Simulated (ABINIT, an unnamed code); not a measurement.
## Quasiparticle gap of Selenium (P3_121, 3 atoms a cell) in ABINIT

Wanted: ground state, empty states, screening and self-energy for Selenium (P3_121, 3 atoms a cell).

Program: ABINIT 10.8.3. Level of theory: PBE and many-body steps on it, plane waves. Results are calculated unless marked as measured.

**Experimental background.**

- Gap 1.68 eV: quasiparticle gap from dI/dV; STS; 78 K; film (ultrathin trigonal Se film on Te film) (“Selenium / Tellurium Two-Dimensional Structures: from Isovalent Se Dopants in Te to Atomically Thin Se Films”, 2023, arxiv:2307.02723).

- Gap 1.95 ± 0.04 eV: optical gap from Tauc plot, consistent with EQE derivative; UV-vis absorption; film (evaporated film annealed at 200 C for 2 min) (“Ultrathin high band gap solar cells with improved efficiencies from the world’s oldest photovoltaic material”, 2017, pmc:5613033).

Report form: the programs' logs are mostly left out.

## (1) The starting structure

The structure is trigonal, space group P3_121 (No. 152). The conventional cell has a = 4.366 Å, b = 4.366 Å, c = 4.954 Å, α = 90.00°, β = 90.00°, γ = 120.00°. Nearest to Se lie 2 Se at 2.37 Å.

Coordinates:

```cif
data_structure
_symmetry_space_group_name_H-M 'P 1'
_symmetry_Int_Tables_number 1
_cell_length_a 4.3662
_cell_length_b 4.3662
_cell_length_c 4.9536
_cell_angle_alpha 90.000
_cell_angle_beta 90.000
_cell_angle_gamma 120.000
_cell_volume 81.78
loop_
_atom_site_label
_atom_site_type_symbol
_atom_site_fract_x
_atom_site_fract_y
_atom_site_fract_z
_atom_site_occupancy
Se1 Se 0.22540 0.00000 0.33333 1
Se2 Se 0.00000 0.22540 0.66667 1
Se3 Se 0.77460 0.77460 0.00000 1
```

The cell and positions come from the Crystallography Open Database and are kept as given unless a step says otherwise.

## (2) Ground state

This step: ABINIT 10.8.3; DFT, PBE, plane waves, norm-conserving pseudopotentials.

The ground-state density comes first.

run.abi

```
acell 3*1.0 Angstrom
rprim 
  4.366199999998 0.000000000000 0.000000000000
  -2.183099999999 3.781240118002 0.000000000000
  0.000000000000 0.000000000000 4.953600000000
ntypat 1
znucl 34
natom 3
typat 1 1 1
xred 
  0.225400000000 -0.000000000000 0.333333333333
  -0.000000000000 0.225400000000 0.666666666667
  0.774600000000 0.774600000000 0.000000000000
pp_dirpath "pseudos"
pseudos "Se.upf"
ecut 48
ngkpt 6 6 4
nshiftk 1
shiftk 0 0 0
kptopt 1
chksymbreak 0
nband 41
occopt 1
tolvrs 1e-10
nstep 60
prtwf 0
optforces 0
optstress 0
indata_prefix "in"
outdata_prefix "out"
tmpdata_prefix "tmp"
```

Launch:

```
> OMP_NUM_THREADS=1 mpirun -n 8 abinit run.abi > log
```

Run time: 48 s. Hardware: 8 MPI ranks of Intel Xeon Platinum 8488C (Sapphire Rapids), shared host; peak memory 0.96 GiB.

Numbers from this step:

* total energy: -27613.6988 eV
* gap: 1.036 eV
* k of the valence top: 0.5, 0, 0.5
* k of the conduction bottom: 0.3333, 0.3333, 0.5
* least direct gap: 1.265 eV

The gap is indirect, with the least direct gap 0.23 eV higher.

## (3) Bands along the symmetry lines

Levels along a band path, at the cheap level, show where the edges lie and whether the meshes to come will hold them.

run.abi

```
acell 3*1.0 Angstrom
rprim 
  4.366199999998 0.000000000000 0.000000000000
  -2.183099999999 3.781240118002 0.000000000000
  0.000000000000 0.000000000000 4.953600000000
ntypat 1
znucl 34
natom 3
typat 1 1 1
xred 
  0.225400000000 -0.000000000000 0.333333333333
  -0.000000000000 0.225400000000 0.666666666667
  0.774600000000 0.774600000000 0.000000000000
pp_dirpath "pseudos"
pseudos "Se.upf"
ecut 48
iscf -2
irdden 1
kptopt 0
nkpt 75
kpt 
  0.00000000 0.00000000 0.00000000
  0.06250000 0.00000000 0.00000000
  0.12500000 0.00000000 0.00000000
  0.18750000 0.00000000 0.00000000
  0.25000000 0.00000000 0.00000000
  0.31250000 0.00000000 0.00000000
  0.37500000 0.00000000 0.00000000
  0.43750000 0.00000000 0.00000000
  0.50000000 0.00000000 0.00000000
  0.47916667 0.04166667 0.00000000
  0.45833333 0.08333333 0.00000000
  0.43750000 0.12500000 0.00000000
  0.41666666 0.16666666 0.00000000
  0.39583333 0.20833333 0.00000000
  0.37500000 0.25000000 0.00000000
  0.35416666 0.29166666 0.00000000
  0.33333333 0.33333333 0.00000000
  0.29166666 0.29166666 0.00000000
  0.25000000 0.25000000 0.00000000
  0.20833333 0.20833333 0.00000000
  0.16666666 0.16666666 0.00000000
  0.12500000 0.12500000 0.00000000
  0.08333333 0.08333333 0.00000000
  0.04166667 0.04166667 0.00000000
  0.00000000 0.00000000 0.00000000
  0.00000000 0.00000000 0.06250000
  0.00000000 0.00000000 0.12500000
  0.00000000 0.00000000 0.18750000
  0.00000000 0.00000000 0.25000000
  0.00000000 0.00000000 0.31250000
  0.00000000 0.00000000 0.37500000
  0.00000000 0.00000000 0.43750000
  0.00000000 0.00000000 0.50000000
  0.06250000 0.00000000 0.50000000
  0.12500000 0.00000000 0.50000000
  0.18750000 0.00000000 0.50000000
  0.25000000 0.00000000 0.50000000
  0.31250000 0.00000000 0.50000000
  0.37500000 0.00000000 0.50000000
  0.43750000 0.00000000 0.50000000
  0.50000000 0.00000000 0.50000000
  0.47916667 0.04166667 0.50000000
  0.45833333 0.08333333 0.50000000
  0.43750000 0.12500000 0.50000000
  0.41666666 0.16666666 0.50000000
  0.39583333 0.20833333 0.50000000
  0.37500000 0.25000000 0.50000000
  0.35416666 0.29166666 0.50000000
  0.33333333 0.33333333 0.50000000
  0.29166666 0.29166666 0.50000000
  0.25000000 0.25000000 0.50000000
  0.20833333 0.20833333 0.50000000
  0.16666666 0.16666666 0.50000000
  0.12500000 0.12500000 0.50000000
  0.08333333 0.08333333 0.50000000
  0.04166667 0.04166667 0.50000000
  0.00000000 0.00000000 0.50000000
  0.50000000 0.00000000 0.50000000
  0.50000000 0.00000000 0.43750000
  0.50000000 0.00000000 0.37500000
  0.50000000 0.00000000 0.31250000
  0.50000000 0.00000000 0.25000000
  0.50000000 0.00000000 0.18750000
  0.50000000 0.00000000 0.12500000
  0.50000000 0.00000000 0.06250000
  0.50000000 -0.00000000 0.00000000
  0.33333333 0.33333333 0.50000000
  0.33333333 0.33333333 0.43750000
  0.33333333 0.33333333 0.37500000
  0.33333333 0.33333333 0.31250000
  0.33333333 0.33333333 0.25000000
  0.33333333 0.33333333 0.18750000
  0.33333333 0.33333333 0.12500000
  0.33333333 0.33333333 0.06250000
  0.33333333 0.33333333 0.00000000
istwfk *1
nband 43
nbdbuf 2
tolwfr 1e-08
nstep 40
prtwf 0
prtvol 0
indata_prefix "in"
outdata_prefix "out"
tmpdata_prefix "tmp"
```

Elapsed: 68 s, on 8 MPI ranks; peak memory 1.1 GiB; 9 min of CPU time.

This step gave:

```yaml
gap: 1.036 eV
k_of_the_valence_top: 0.5, 0, 0.5
k_of_the_conduction_bottom: 0.3333, 0.3333, 0.5
least_direct_gap: 1.225 eV
```

The gap is 1.036 eV, as in the run before at this level.

Electronic bands along the path, in eV, zero at the top of the highest filled band:

| point | band 33 | band 34 | band 35 | band 36 | band 37 | band 38 | band 39 | band 40 |
| --- | --- | --- | --- | --- | --- | --- | --- | --- |
| Γ | -3.77 | -2.05 | -2.05 | -0.42 | 1.88 | 1.88 | 2.16 | 6.16 |
| halfway | -3.61 | -2.05 | -1.66 | -0.81 | 1.88 | 2.00 | 2.79 | 5.96 |
| M | -3.46 | -2.91 | -1.79 | -1.01 | 1.93 | 2.32 | 4.10 | 5.28 |
| halfway | -3.23 | -2.88 | -2.12 | -1.37 | 2.33 | 2.86 | 3.89 | 5.68 |
| K | -2.83 | -2.83 | -2.71 | -1.64 | 3.06 | 3.06 | 3.72 | 5.89 |
| halfway | -3.44 | -2.20 | -1.71 | -1.03 | 2.10 | 2.24 | 2.86 | 5.81 |
| Γ | -3.77 | -2.05 | -2.05 | -0.42 | 1.88 | 1.88 | 2.16 | 6.16 |
| halfway | -3.51 | -1.96 | -1.58 | -0.85 | 1.45 | 1.52 | 1.69 | 6.74 |
| A | -3.40 | -1.56 | -1.56 | -1.13 | 1.21 | 1.21 | 1.28 | 6.28 |
| halfway | -3.89 | -1.73 | -1.29 | -1.00 | 1.62 | 1.97 | 2.55 | 6.47 |
| L | -4.25 | -1.93 | -1.39 | 0.00 | 1.66 | 2.71 | 2.95 | 6.27 |
| halfway | -4.64 | -1.20 | -1.16 | -0.02 | 1.42 | 2.67 | 2.86 | 6.38 |
| H | -4.96 | -0.99 | -0.23 | -0.23 | 1.04 | 2.71 | 2.71 | 6.66 |
| halfway | -4.14 | -1.35 | -1.17 | -1.11 | 1.50 | 2.26 | 2.71 | 6.33 |
| A | -3.40 | -1.56 | -1.56 | -1.13 | 1.21 | 1.21 | 1.28 | 6.28 |
| jump to L | -4.25 | -1.93 | -1.39 | 0.00 | 1.66 | 2.71 | 2.95 | 6.27 |
| halfway | -3.72 | -2.00 | -1.83 | -0.78 | 1.85 | 2.58 | 3.51 | 6.07 |
| M | -3.46 | -2.91 | -1.79 | -1.01 | 1.93 | 2.32 | 4.10 | 5.28 |
| jump to H | -4.96 | -0.99 | -0.23 | -0.23 | 1.04 | 2.71 | 2.71 | 6.66 |
| halfway | -3.85 | -2.42 | -1.41 | -0.59 | 2.24 | 3.14 | 3.16 | 6.77 |
| K | -2.83 | -2.83 | -2.71 | -1.64 | 3.06 | 3.06 | 3.72 | 5.89 |

## (4) Empty states on the mesh, 3×3×2 mesh, 119 bands

The sums over transitions need many empty states on a uniform mesh; this step solves for them.

run.abi

```
acell 3*1.0 Angstrom
rprim 
  4.366199999998 0.000000000000 0.000000000000
  -2.183099999999 3.781240118002 0.000000000000
  0.000000000000 0.000000000000 4.953600000000
ntypat 1
znucl 34
natom 3
typat 1 1 1
xred 
  0.225400000000 -0.000000000000 0.333333333333
  -0.000000000000 0.225400000000 0.666666666667
  0.774600000000 0.774600000000 0.000000000000
pp_dirpath "pseudos"
pseudos "Se.upf"
ecut 48
ngkpt 3 3 2
nshiftk 1
shiftk 0 0 0
kptopt 1
chksymbreak 0
iscf -2
irdden 1
istwfk *1
nband 119
nbdbuf 10
tolwfr 1e-09
nstep 60
prtvol 0
indata_prefix "in"
outdata_prefix "out"
tmpdata_prefix "tmp"
```

Wall time 35 s (8 MPI ranks); peak memory 0.8 GiB; 4.6 min of CPU time.

Numbers from this step:

```yaml
gap: 1.265 eV
k_of_the_valence_top: 0.3333, 0.3333, 0.5
k_of_the_conduction_bottom: 0.3333, 0.3333, 0.5
least_direct_gap: 1.265 eV
k_points_computed: 6
lowest_point_of_the_top_converged_band_above_the_valence_top: 45.70 eV
```

On this mesh the gap is 1.265 eV. The earlier step found 1.036 eV, so this mesh misses an edge.

## (5) Screening, 3×3×2 mesh, 109 bands, screening to 119.7 eV

The RPA dielectric matrix is built and inverted for each q.

This step: RPA screening on PBE, plane waves, norm-conserving pseudopotentials.

Changes to run.abi since step 4:

```diff
@@ -21,10 +21,11 @@
 chksymbreak 0
-iscf -2
-irdden 1
 istwfk *1
-nband 119
-nbdbuf 10
-tolwfr 1e-09
-nstep 60
-prtvol 0
+occopt 1
+irdwfk 1
+optdriver 3
+nband 109
+ecuteps 4.4
+inclvkb 2
+awtr 1
+symchi 1
 indata_prefix "in"
```

Elapsed: 32 s, on 8 MPI ranks; peak memory 3.1 GiB.

Numbers from this step:

* ε∞ with local fields, on this mesh, along the program's q direction: 15.66
* the same without local fields: 17.82
* plasma frequency: 34.84 eV
* plane waves in the screening matrix: 237

Local fields lower ε∞ by 12 %. On a Γ-centred mesh this coarse the value itself is usually too large, while a short band sum pulls it down.

## (6) Self-energy, 3×3×2 mesh, 109 bands, screening to 119.7 eV

The self-energy is evaluated for the states that the input lists, and the levels follow from it, in one-shot runs by the linearised quasiparticle equation.

This step: G0W0 on PBE, plane waves, norm-conserving pseudopotentials.

Changes to run.abi since step 5:

```diff
@@ -24,8 +24,17 @@
 irdwfk 1
-optdriver 3
+optdriver 4
 nband 109
+gwcalctyp 0
+ecutsigx 48
+symsigma 1
+nkptgw 2
+kptgw 
+  0.3333333333 0.3333333333 0.5000000000
+  0.0000000000 0.0000000000 0.0000000000
+bdgw 
+  35 39
+  34 38
 ecuteps 4.4
-inclvkb 2
-awtr 1
-symchi 1
+irdscr 1
+ppmodel 1
 indata_prefix "in"
```

It took 5.7 s on 8 MPI ranks; peak memory 1.7 GiB; 44 s of CPU time.

This step gave:

* G0W0 gap on the points computed: 1.915 eV
* starting gap on the mesh: 1.265 eV
* k of the valence top: 0.3333, 0.3333, 0.5
* k of the conduction bottom: 0.3333, 0.3333, 0.5
* Z at the valence top: 0.782
* Z at the conduction bottom: 0.787
* least direct G0W0 gap on the computed points: 1.915 eV

The gap on the mesh goes from 1.27 eV to 1.92 eV, a correction of +0.65 eV. The start differs from the 1.04 eV found before because the two sample other k points.

Limits: finite bands, cutoff and mesh; no spin-orbit coupling; coarse k mesh. v1 is the top filled band, c1 the lowest empty one. Levels before and after the correction, in eV, zero at the valence-band top of each column:

|  | conduction bottom | valence top |
| --- | --- | --- |
| Kohn-Sham | 1.27 | 0.00 |
| G0W0 | 1.92 | 0.00 |

|  | level | energy (eV) |
| --- | --- | --- |
| Kohn-Sham | (0.333 0.333 0.5) v2-v1 | 0.000 |
| Kohn-Sham | (0.333 0.333 0.5) c1 | 1.265 |
| Kohn-Sham | (0.333 0.333 0.5) c2-c3 | 2.938 |
| G0W0 | (0.333 0.333 0.5) v2-v1 | 0.000 |
| G0W0 | (0.333 0.333 0.5) c1 | 1.915 |
| G0W0 | (0.333 0.333 0.5) c2-c3 | 3.714 |

## (7) Where the time went

Times are wall times on 8 MPI ranks of Intel Xeon Platinum 8488C (Sapphire Rapids), shared host, good to a factor of about two.

| step | time | share | memory (GiB) |
| --- | --- | --- | --- |
| ground state | 48 s | 25 % | 0.96 |
| bands along the symmetry lines | 68 s | 36 % | 1.1 |
| empty states on the mesh | 35 s | 18 % | 0.8 |
| screening | 32 s | 17 % | 3.1 |
| self-energy | 5.7 s | 3 % | 1.7 |

## (8) Results

| Item | Value |
| --- | --- |
| PBE gap | 1.04 eV, indirect |
| G0W0 gap on the mesh | 1.92 eV |
| G0W0 gap over the zone (rigid shift) | 1.69 eV |
| GW settings | 3×3×2 mesh, 109 bands, screening to 119.7 eV, Godby-Needs plasmon pole |
| known limits | not at the basis limit; no spin-orbit coupling; coarse k mesh |

What this shows: G0W0 moves the gap on the mesh from 1.27 eV to 1.92 eV (+0.65 eV), with Z of 0.78 and 0.79 at the edges. The mesh misses the band edges by 0.23 eV in all; a rigid shift gives 1.69 eV for the zone. Local fields lower the RPA ε∞ on this mesh from 17.82 to 15.66; a Γ-centred mesh this coarse tends to raise both, most where the direct gap is narrow, while a short band sum lowers them. Only 2 of the mesh's irreducible points were corrected, so a valley elsewhere could overtake. Against experiment, by G0W0@PBE: the gap of 1.69 eV lies +0.01 eV from the measured 1.68 eV (electronic, 78 K, 2023); the gap of 1.69 eV lies −0.26 eV from the measured 1.95 ± 0.04 eV (optical, 2017). An exciton line or allowed optical edge lies below the quasiparticle gap by the binding energy; a forbidden edge can push the onset above it. The calculation has static nuclei and no excitons; a measured gap holds zero-point and thermal motion, which mostly lowers it. Bands and cutoff are finite, so the gap is not at the basis limit. The miss can reach some tenths of an eV and take either sign; the mesh is an error of its own. In the G0W0 run levels were corrected at 2 k points alone, so a gap called «on the mesh» is the least over those, and an edge elsewhere would be missed. A denser mesh or path gives a starting gap of 1.04 eV: the GW mesh misses a band edge, so its gaps are not the fundamental one. The 3×3×2 mesh is coarse for this cell, which bears on the long-range parts of exchange and screening. The many-body steps are scalar-relativistic: spin-orbit coupling is not in them.

[Paths, hosts, dates, memory and timing lines, banners, echoed tables and standing remarks are left out of the program output.]

[Logs are printed without paths, hosts, clocks, repeated set-up lines and the standing remarks that a program may print on its own settings, such as how far it seeks lower states.]

[Runs of the session that timed out or met a known fault of the program may be left out.]

[Hosts, paths, dates, database ids (printed as entryN), source tags and the programs' standing remarks are cut or masked in the printed files.]

[G0W0 gaps are taken among the corrected bands and points alone; a level outside them can change the order at an edge.]

[Where the unnamed code stands beside ABINIT at settings called matched, ABINIT's density can come from a denser mesh and the files from another edition; pairs whose starting gaps differed by over 0.03 eV were left out, so agreement reads better than it is.]
